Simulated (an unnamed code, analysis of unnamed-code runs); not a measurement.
**Charge state −2 of As_F in NaF (Fm-3m)**

One charge state (−2) of a substitutional impurity in NaF (Fm-3m), run in a cell of 54 host atoms with 1 F taken out and 1 As put in.

Main program and level: unnamed code; plane-wave PAW DFT, PBEsol; relaxation and single points of a defect supercell at fixed charge in a uniform background.

### Step 1. Starting point

The cell holds 54 atoms: 27 Na, 26 F and 1 As. Cell: a = 9.817 Å, b = 9.817 Å, c = 9.817 Å, α = 60.0°, β = 60.0°, γ = 60.0°. It derives from NaF (space group Fm-3m). Nearest the centre at fractional (0.500, 0.500, 0.500): As28 at 0.00 Å, Na51 at 2.31 Å, Na47 at 2.31 Å, Na35 at 2.31 Å, Na45 at 2.31 Å, Na29 at 2.31 Å, Na33 at 2.31 Å, F30 at 3.27 Å. The cell carries charge −2.

Structure file:

```xyz
54
Lattice="0.0000 6.9417 6.9417 6.9417 0.0000 6.9417 6.9417 6.9417 0.0000" Properties=species:S:1:pos:R:3 pbc="T T T"
Na    0.0000    0.0000    0.0000
F     2.3139    2.3139    2.3139
Na    2.3139    2.3139    0.0000
F     4.6278    4.6278    2.3139
Na    4.6278    4.6278    0.0000
F     6.9417    6.9417    2.3139
Na    2.3139    0.0000    2.3139
F     4.6278    2.3139    4.6278
Na    4.6278    2.3139    2.3139
F     6.9417    4.6278    4.6278
Na    6.9417    4.6278    2.3139
F     9.2556    6.9417    4.6278
Na    4.6278    0.0000    4.6278
F     6.9417    2.3139    6.9417
Na    6.9417    2.3139    4.6278
F     9.2556    4.6278    6.9417
Na    9.2556    4.6278    4.6278
F    11.5695    6.9417    6.9417
Na    0.0000    2.3139    2.3139
F     2.3139    4.6278    4.6278
Na    2.3139    4.6278    2.3139
F     4.6278    6.9417    4.6278
Na    4.6278    6.9417    2.3139
F     6.9417    9.2556    4.6278
Na    2.3139    2.3139    4.6278
F     4.6278    4.6278    6.9417
Na    4.6278    4.6278    4.6278
As    6.9417    6.9417    6.9417
Na    6.9417    6.9417    4.6278
F     9.2556    9.2556    6.9417
Na    4.6278    2.3139    6.9417
F     6.9417    4.6278    9.2556
Na    6.9417    4.6278    6.9417
F     9.2556    6.9417    9.2556
Na    9.2556    6.9417    6.9417
F    11.5695    9.2556    9.2556
Na    0.0000    4.6278    4.6278
F     2.3139    6.9417    6.9417
Na    2.3139    6.9417    4.6278
F     4.6278    9.2556    6.9417
Na    4.6278    9.2556    4.6278
F     6.9417   11.5695    6.9417
Na    2.3139    4.6278    6.9417
F     4.6278    6.9417    9.2556
Na    4.6278    6.9417    6.9417
F     6.9417    9.2556    9.2556
Na    6.9417    9.2556    6.9417
F     9.2556   11.5695    9.2556
Na    4.6278    4.6278    9.2556
F     6.9417    6.9417   11.5695
Na    6.9417    6.9417    9.2556
F     9.2556    9.2556   11.5695
Na    9.2556    9.2556    9.2556
F    11.5695   11.5695   11.5695
```

Known beforehand: the electronic dielectric constant, 1.89, and the static one, 5.29, from a response run on this crystal (DFPT, PBEsol) at that run's own cell.

The cell's shortest repeat is 9.8 Å.

### Step 2. Relaxation, PBEsol

Random displacements of about 0.05 Å break the site symmetry at the start, so that the relaxation can reach a distorted minimum if there is one. Forces are taken at the zone centre alone. The cell holds 2 electrons more than the neutral one, with a uniform background that keeps it neutral on the whole.

File qm2.relax_smeared/input.yaml:

```yaml
crystal:
  lattice:
    - [0.0, 2.31390777, 2.31390777]
    - [2.31390777, 0.0, 2.31390777]
    - [2.31390777, 2.31390777, 0.0]
  atoms:
    - { symbol: Na, position: [0.0, 0.0, 0.0] }
    - { symbol: F, position: [0.5, 0.5, 0.5] }
  supercell: [3, 3, 3]
  defects: [{ substitution: { at: 27, symbol: As } }]
total_charge: -2
basis:
  ecutwfc: 420
  xc_grid: 2
hamiltonian:
  xc: pbesol
  pseudopotentials: { kind: paw, paw: { folder: soft_1 }, xc_functional: pbe }
kpoints:
  mp_grid: { grid: [1, 1, 1] }
scf:
  occupations: { method: fermi_dirac, width: 0.01 }
  max_iter: 60
output:
  forces: true
  charged_corrections: { epsilon: 1.89, static_epsilon: 5.29 }
relax:
  f_tol: 0.01
  max_steps: 80
  random_displacement: { amplitude: 0.05, seed: 1990 }
checkpoint:
  write: "../qm2.relax_smeared.run"
  compress: false
  write_wavefunctions: true
  write_every: 100000
```

Run with:

```console
$ dft run input.yaml --threads 4 --pin off --max-ram 7536MiB --backend cpu --events-out ev --progress --plain --runs-dir out
```

Numbers of over 12 decimals in the logs are rounded to 6 here.

The log of the run:

```text
[... repeated set-up lines and file paths are left out, and long positions are rounded to six places ...]
Engine: dft, aarch64-unknown-linux-gnu
Pseudopotentials: kind: paw
Pseudopotential: Na, paw, valence charge 9, recommended cutoff 420 eV (normal), soft_1/Na.paw
Pseudopotential: F, paw, valence charge 7, recommended cutoff 420 eV (normal), soft_1/F.paw
Pseudopotential: As, paw, valence charge 15, recommended cutoff 420 eV (normal), soft_1/As.paw
Functional definition: PBEsol
  exchange = pbesol_x
  correlation = pbesol_c
Crystal: 54 atoms, lattice volume = 669.009 Å³
Basis set: ecut = 420 eV, 13107 PW (Γ), exchange–correlation on 144×144×144 points (8 copies of the dense FFT grid, shifted against one another)
Bands: 275, of which v1, the nominal top of the filled ones, is band 221 counted from 1 (220 counted from 0)
Symmetry: 1 space group operations
k-points: 1
Non-local potential: Na, projectors of the file, l = 0: 3, l = 1: 2, l = 2: 1
Non-local potential: F, projectors of the file, l = 0: 2, l = 1: 2, l = 2: 1
Non-local potential: As, projectors of the file, l = 0: 2, l = 1: 2, l = 2: 3, l = 3: 1
PAW form: soft (Blöchl's): semilocal exchange-correlation on the pseudo side does not see the compensation charge
PAW frozen core: Na, regenerated for the run's functional, and the local potential with it (the file was generated under x = pbe(κ = 0.804, μ = 0.219515), c = pbe(β = 0.066725))
PAW frozen core: F, regenerated for the run's functional, and the local potential with it (the file was generated under x = pbe(κ = 0.804, μ = 0.219515), c = pbe(β = 0.066725))
PAW frozen core: As, regenerated for the run's functional, and the local potential with it (the file was generated under x = pbe(κ = 0.804, μ = 0.219515), c = pbe(β = 0.066725))
PAW one-centre angular grid: Na, 110 points (default); XC on 64 Gauss nodes
PAW one-centre angular grid: F, 110 points (default); XC on 64 Gauss nodes
PAW one-centre angular grid: As, 590 points (default); XC on 64 Gauss nodes
Initial density: superposition of atomic densities (chi_scale 0.1, normalization cell, long waves kept (reshape's long-wave potential 0.75 eV rms))
Initial wavefunctions: pseudopotential atomic-orbital guess
Functional: x = pbesol(κ = 0.804, μ = 0.123457), c = pbesol(β = 0.046)
SCF iter   1: F=—  HF=-65623.821963 eV  |F-HF|=—  |Δ(HF+E_count)|=         —  Δρ=2.32e-1  dr2=3.20e2  ethr=3.10e-3  ⟨swp⟩=6.0  Hψ=1048  notcnv=0
preconditioner: auto → Resta (q_TF=auto, 2.546 Å⁻¹)  ε∞=3.3  [insulator: Δε(μ)=1.948 eV  Ē_g=14.033 eV  σ=0.010 eV  W_gap=1.00  n_scr=168 (ndim 8)  ℏωp=21.1 eV  f_vac=0.000  D(μ)=0.00/eV (n_scr^D=0)  ε∞_Penn≈3.3]
SCF iter   2: F=—  HF=-65542.011281 eV  |F-HF|=—  |Δ(HF+E_count)|=    8.18e1  Δρ=6.71e-2  dr2=5.26e1  ethr=3.10e-3  ⟨swp⟩=3.0  Hψ=546  notcnv=0  defer=50
SCF iter   3: F=—  HF=-65524.534526 eV  |F-HF|=—  |Δ(HF+E_count)|=    1.75e1  Δρ=1.93e-2  dr2=7.57e0  ethr=3.10e-3  ⟨swp⟩=3.0  Hψ=526  notcnv=0  defer=46
SCF iter   4: F=—  HF=-65522.776371 eV  |F-HF|=—  |Δ(HF+E_count)|=    1.76e0  Δρ=1.90e-2  dr2=1.10e1  ethr=1.71e-3  ⟨swp⟩=3.0  Hψ=527  notcnv=0  defer=45
SCF iter   5: F=—  HF=-65521.723275 eV  |F-HF|=—  |Δ(HF+E_count)|=    1.05e0  Δρ=4.82e-3  dr2=6.13e-1  ethr=1.71e-3  ⟨swp⟩=2.0  Hψ=320  notcnv=0  defer=45
SCF iter   6: F=—  HF=-65521.638124 eV  |F-HF|=—  |Δ(HF+E_count)|=   8.52e-2  Δρ=3.41e-3  dr2=3.96e-1  ethr=1.39e-4  ⟨swp⟩=2.0  Hψ=520  notcnv=0  defer=45
SCF iter   7: F=—  HF=-65521.595089 eV  |F-HF|=—  |Δ(HF+E_count)|=   4.30e-2  Δρ=2.25e-3  dr2=9.83e-2  ethr=8.97e-5  ⟨swp⟩=3.0  Hψ=437  notcnv=0  defer=45
SCF iter   8: F=—  HF=-65521.591091 eV  |F-HF|=—  |Δ(HF+E_count)|=   4.00e-3  Δρ=5.42e-3  dr2=8.49e-1  ethr=2.22e-5  ⟨swp⟩=3.0  Hψ=328  notcnv=0  defer=45  recentre
SCF iter   9: F=—  HF=-65521.602736 eV  |F-HF|=—  |Δ(HF+E_count)|=   1.16e-2  Δρ=2.62e-3  dr2=2.94e-1  ethr=2.22e-5  ⟨swp⟩=2.0  Hψ=323  notcnv=0  defer=45
SCF iter  10: F=—  HF=-65521.583669 eV  |F-HF|=—  |Δ(HF+E_count)|=   1.91e-2  Δρ=1.43e-3  dr2=3.18e-2  ethr=2.22e-5  ⟨swp⟩=3.0  Hψ=247  notcnv=0  defer=45
SCF iter  11: F=—  HF=-65521.588636 eV  |F-HF|=—  |Δ(HF+E_count)|=   4.97e-3  Δρ=2.03e-3  dr2=1.73e-1  ethr=7.19e-6  ⟨swp⟩=2.0  Hψ=238  notcnv=0  defer=45  recentre
SCF iter  12: F=—  HF=-65521.583077 eV  |F-HF|=—  |Δ(HF+E_count)|=   5.56e-3  Δρ=1.19e-3  dr2=6.30e-2  ethr=7.19e-6  ⟨swp⟩=3.0  Hψ=243  notcnv=0  defer=45
SCF iter  13: F=—  HF=-65521.583280 eV  |F-HF|=—  |Δ(HF+E_count)|=   2.03e-4  Δρ=1.04e-3  dr2=4.63e-2  ethr=7.19e-6  ⟨swp⟩=1.0  Hψ=317  notcnv=0  defer=45
SCF iter  14: F=—  HF=-65521.582656 eV  |F-HF|=—  |Δ(HF+E_count)|=   6.24e-4  Δρ=6.81e-4  dr2=1.97e-2  ethr=7.19e-6  ⟨swp⟩=1.0  Hψ=230  notcnv=0  defer=45
SCF iter  15: F=—  HF=-65521.582344 eV  |F-HF|=—  |Δ(HF+E_count)|=   3.12e-4  Δρ=3.41e-4  dr2=4.85e-3  ethr=4.45e-6  ⟨swp⟩=1.0  Hψ=230  notcnv=0  defer=45
SCF iter  16: F=—  HF=-65521.582248 eV  |F-HF|=—  |Δ(HF+E_count)|=   9.69e-5  Δρ=9.93e-5  dr2=2.93e-4  ethr=1.10e-6  ⟨swp⟩=1.0  Hψ=230  notcnv=0  defer=45
SCF iter  17: F=—  HF=-65521.583258 eV  |F-HF|=—  |Δ(HF+E_count)|=   1.01e-3  Δρ=1.85e-5  dr2=8.28e-6  ethr=6.64e-8  ⟨swp⟩=1.0  Hψ=230  notcnv=0  defer=45
SCF iter  18: F=—  HF=-65521.583258 eV  |F-HF|=—  |Δ(HF+E_count)|=   5.14e-7  Δρ=3.34e-5  dr2=4.09e-5  ethr=1.87e-9  ⟨swp⟩=2.0  Hψ=312  notcnv=0  defer=45
SCF iter  19: F=-65521.583257 eV  HF=-65521.583257 eV  |F-HF|=4.29e-8  |Δ(HF+E_count)|=   6.65e-7  Δρ=2.92e-6  dr2=8.29e-8  ethr=5.66e-10  ⟨swp⟩=3.0  Hψ=610  notcnv=0
SCF 1 converged in 19 iterations: F = -65521.583257 eV  dr2 = 8.29e-8
  greatest PAW one-centre occupation: 0.999 electrons in one spin orbital (limit 2), on the Na atom at site 46 (counted from 0), in its partial waves of l = 0
relax step   1: F+E_penalty+E_count = -65521.58325732 eV  Δ(F+E_penalty+E_count) = +0.000e0 eV  max|allowed force component| = 2.628e0 eV/Å  Δτ_max = 0.0000 Å  (19 SCF iters, dr2 threshold 2.50e-6 eV, accepted)
[... the SCF cycles and remarks between the steps are left out from here to the last step ...]
relax step   2: F+E_penalty+E_count = -65523.69098789 eV  Δ(F+E_penalty+E_count) = -2.108e0 eV  max|allowed force component| = 8.805e-1 eV/Å  Δτ_max = 0.1351 Å  (8 SCF iters, dr2 threshold 1.00e-4 eV, accepted)
relax step   3: F+E_penalty+E_count = -65524.35177752 eV  Δ(F+E_penalty+E_count) = -6.608e-1 eV  max|allowed force component| = 2.048e-1 eV/Å  Δτ_max = 0.1621 Å  (6 SCF iters, dr2 threshold 4.84e-5 eV, accepted)
relax step   4: F+E_penalty+E_count = -65524.41921645 eV  Δ(F+E_penalty+E_count) = -6.744e-2 eV  max|allowed force component| = 5.357e-2 eV/Å  Δτ_max = 0.0597 Å  (7 SCF iters, dr2 threshold 2.62e-6 eV, accepted)
relax step   5: F+E_penalty+E_count = -65524.42035649 eV  Δ(F+E_penalty+E_count) = -1.140e-3 eV  max|allowed force component| = 3.754e-3 eV/Å  Δτ_max = 0.0102 Å  (6 SCF iters, dr2 threshold 1.79e-7 eV, accepted)
iter 1 solved again at ethr=1.63e-11 eV; its pass at ethr=3.10e-3 eV (dr2=7.21e-8 eV) is discarded
SCF iter   1: F=—  HF=-65524.420110 eV  |F-HF|=—  |Δ(HF+E_count)|=         —  Δρ=4.33e-6  dr2=7.09e-8  ethr=1.63e-11  ⟨swp⟩=2.0  Hψ=810  notcnv=0  defer=46
SCF iter   2: F=—  HF=-65524.420357 eV  |F-HF|=—  |Δ(HF+E_count)|=   2.46e-4  Δρ=3.28e-6  dr2=5.42e-8  ethr=1.60e-11  ⟨swp⟩=5.0  Hψ=958  notcnv=0
SCF iter   3: F=-65524.420357 eV  HF=-65524.420357 eV  |F-HF|=6.04e-9  |Δ(HF+E_count)|=   6.98e-9  Δρ=1.45e-6  dr2=1.38e-8  ethr=1.23e-11  ⟨swp⟩=2.0  Hψ=771  notcnv=0
SCF 6 converged in 3 iterations: F = -65524.420357 eV  dr2 = 1.38e-8
relax step   6: F+E_penalty+E_count = -65524.42035652 eV  Δ(F+E_penalty+E_count) = -3.254e-8 eV  max|allowed force component| = 3.763e-3 eV/Å  Δτ_max = 0.0000 Å  (3 SCF iters, accepted)
NSCF: frozen V_eff on 1 k-points
the band table was solved once a step of the walk had ended and its energy, with any forces and stress, was formed, with the checks that follow a solve (985 applications of the Hamiltonian). They found nothing against the state; [...]
SCF converged after 3 iterations
Free energy (F): -65524.420357 eV
Harris-Foulkes:  -65524.420357 eV  (|F-HF|=6.04e-9)
Internal energy: -65524.420357 eV  (E = F + TS)
E sigma→0 (E₀):  -65524.420357 eV
Fermi energy:    7.044704 eV
--- Per-component energies (eV) ---
  E_band       = -6440.339373
  E_kinetic    = 8363.430744
  E_local      = -51131.101164  (includes V_loc(G=0)·N_el)
  E_nonlocal   = 9423.754288
  E_hartree    = 17746.508124
  E_xc         = -3075.629043
  E_vxc        = -3956.713864  (∫ρ·V_xc dr)
  E_paw        = -14775.153773  (= ΣΔE_a)
  E_vpaw       = -4632.744018  (= ΣTr[D̂ρ^β])
  E_aug_tail   = 0.017887  (compensation charges beyond the density's cutoff)
  E_ewald      = -32079.794092
  E_core_change = 3.546672  (= ΣΔE_core)
  E_smearing   = -0.000000  (= −TS)
  E_closure    = -0.000000  (closes the sum)
  E_deformation_potential = -26.470244  (in the stress; not in F)
  Σ components = -65524.420357   (vs F -65524.420357, Δ=0.00e0)
--- Forces (eV/Å), atoms counted from 1 ---
  atom   1  Na    -0.00015004    -0.00026667    -0.00011389
  atom   2  F      0.00003630     0.00031383    -0.00014486
  [... 7 atoms left out ...]
  atom  10  F      0.00015989     0.00050692     0.00119386
  [... 11 atoms left out ...]
  atom  22  F      0.00035315    -0.00006110     0.00012703
  [... 3 atoms left out ...]
  atom  26  F      0.00045562     0.00011919    -0.00001348
  [... 1 atom left out ...]
  atom  28  As    -0.00045908     0.00072295    -0.00010489
  atom  29  Na     0.00024764    -0.00025437     0.00071749
  [... 3 atoms left out ...]
  atom  33  Na     0.00018168     0.00097195    -0.00050725
  [... 1 atom left out ...]
  atom  35  Na    -0.00066328    -0.00043763    -0.00027872
  [... 9 atoms left out ...]
  atom  45  Na     0.00039793    -0.00002056     0.00019777
  [... 1 atom left out ...]
  atom  47  Na     0.00075031    -0.00038519    -0.00001215
  [... 3 atoms left out ...]
  atom  51  Na     0.00082424    -0.00071618    -0.00033271
  [... 3 atoms left out ...]
  max |Σ_I F_I| component: 6.76e-5 eV/Å
--- Charged-cell corrections in eV (Makov–Payne, q = -2.000 e, ε = 5.290) ---
  F (periodic)     = -65524.420357  (uncorrected; the corrections below are reported, never added to it)
  E_corr1          = +1.797857  (monopole, q²α_M/2εL)
  F Makov-Payne    = -65522.622500  (F + E_corr1; no measured alignment; for a localised charge, not one spread in a band: unchecked)
  no potential alignment in this run, which stands beside a crystal: run the host's input off dft write-host-input, and read the two finished runs by dft place-levels (neither reads a slab, a wire or a sheet, whose cell leaves a vacuum)
--- Band table (eV) ---
  k-point 0: bands = ["-45.9337", "-45.8311", "-45.8261", "-45.8260", [... 267 left out ...] "15.3365", "15.5576", "15.6679", "15.6680"]
--- Relaxed structure (6 steps of the walk, 6 accepted, 0 SCFs on fresh bases) ---
  F+E_penalty+E_count = -65524.42035652 eV   max|allowed force component| = 3.763e-3 eV/Å
  atoms:
    - { symbol: Na, position: [-0.000853, 0.000473, -0.000187] }
    - { symbol: F, position: [0.164860, 0.165903, 0.165308] }
    [... 7 atoms left out ...]
    - { symbol: F, position: [0.145047, 0.500294, 0.499739] }
    [... 11 atoms left out ...]
    - { symbol: F, position: [0.499355, 0.146175, 0.499843] }
    [... 3 atoms left out ...]
    - { symbol: F, position: [0.499310, 0.500404, 0.145571] }
    [... 1 atom left out ...]
    - { symbol: As, position: [0.498882, 0.500659, 0.499839] }
    - { symbol: Na, position: [0.317744, 0.318575, 0.681459] }
    [... 3 atoms left out ...]
    - { symbol: Na, position: [0.317681, 0.682146, 0.317878] }
    [... 1 atom left out ...]
    - { symbol: Na, position: [0.317719, 0.682073, 0.681589] }
    [... 9 atoms left out ...]
    - { symbol: Na, position: [0.680824, 0.318828, 0.318328] }
    [... 1 atom left out ...]
    - { symbol: Na, position: [0.680922, 0.318770, 0.681149] }
    [... 3 atoms left out ...]
    - { symbol: Na, position: [0.681134, 0.681691, 0.318197] }
    [... 3 atoms left out ...]
```

Wall time 29 s (4 threads of Arm Neoverse V1, shared host); peak memory 0.98 GiB; 1.8 min of CPU time.

Step by step:

| step | energy less that of the first step (eV) | largest force component (eV/Å) |
| --- | --- | --- |
| 1 | 0.0000 | 2.6283 |
| 2 | -2.1077 | 0.8805 |
| 3 | -2.7685 | 0.2048 |
| 4 | -2.8360 | 0.0536 |
| 5 | -2.8371 | 0.0038 |
| 6 | -2.8371 | 0.0038 |

The atoms that moved most (Å, from the sites as typed, ahead of the random displacement, the mean shift of all atoms taken out):

| atom | dx | dy | dz | length |
| --- | --- | --- | --- | --- |
| Na33 | -0.001 | -0.209 | 0.001 | 0.209 |
| Na35 | 0.209 | 0.002 | 0.001 | 0.209 |
| Na29 | -0.001 | 0.001 | -0.208 | 0.208 |
| Na51 | -0.002 | 0.002 | 0.207 | 0.207 |
| F16 | 0.146 | -0.146 | 0.001 | 0.206 |
| Na45 | -0.206 | 0.001 | 0.000 | 0.206 |
| Na47 | -0.002 | 0.206 | 0.000 | 0.206 |
| F10 | -0.001 | -0.145 | -0.146 | 0.206 |

The largest force component ends at 0.0038 eV/Å, within the tolerance of 0.01 eV/Å. The energy fell by 2.84 eV, counted from the randomly displaced start.

Neighbours of As28 at the end:

| atom | distance (Å) |
| --- | --- |
| Na33 | 2.521 |
| Na35 | 2.521 |
| Na29 | 2.521 |
| Na51 | 2.522 |
| Na45 | 2.522 |
| Na47 | 2.522 |
| F16 | 3.475 |
| F12 | 3.476 |
| F10 | 3.476 |
| F32 | 3.476 |
| F34 | 3.477 |
| F26 | 3.477 |
| F30 | 3.477 |
| F24 | 3.478 |
| F22 | 3.478 |
| F44 | 3.478 |

(Continued in part 2 of 2.)

[Logs are printed without paths, hosts, clocks, repeated set-up lines and the standing remarks that a program may print on its own settings, such as how far it seeks lower states.]

[Hosts, paths, dates, database ids (printed as entryN), source tags and the programs' standing remarks are cut or masked in the printed files.]

[A defect's name tells the site on which it was built; relaxed atoms can leave that site.]

[For some hosts the program warned that the k-mesh of the response run may be too coarse for force constants and the static dielectric constant; such warnings are not shown here.]
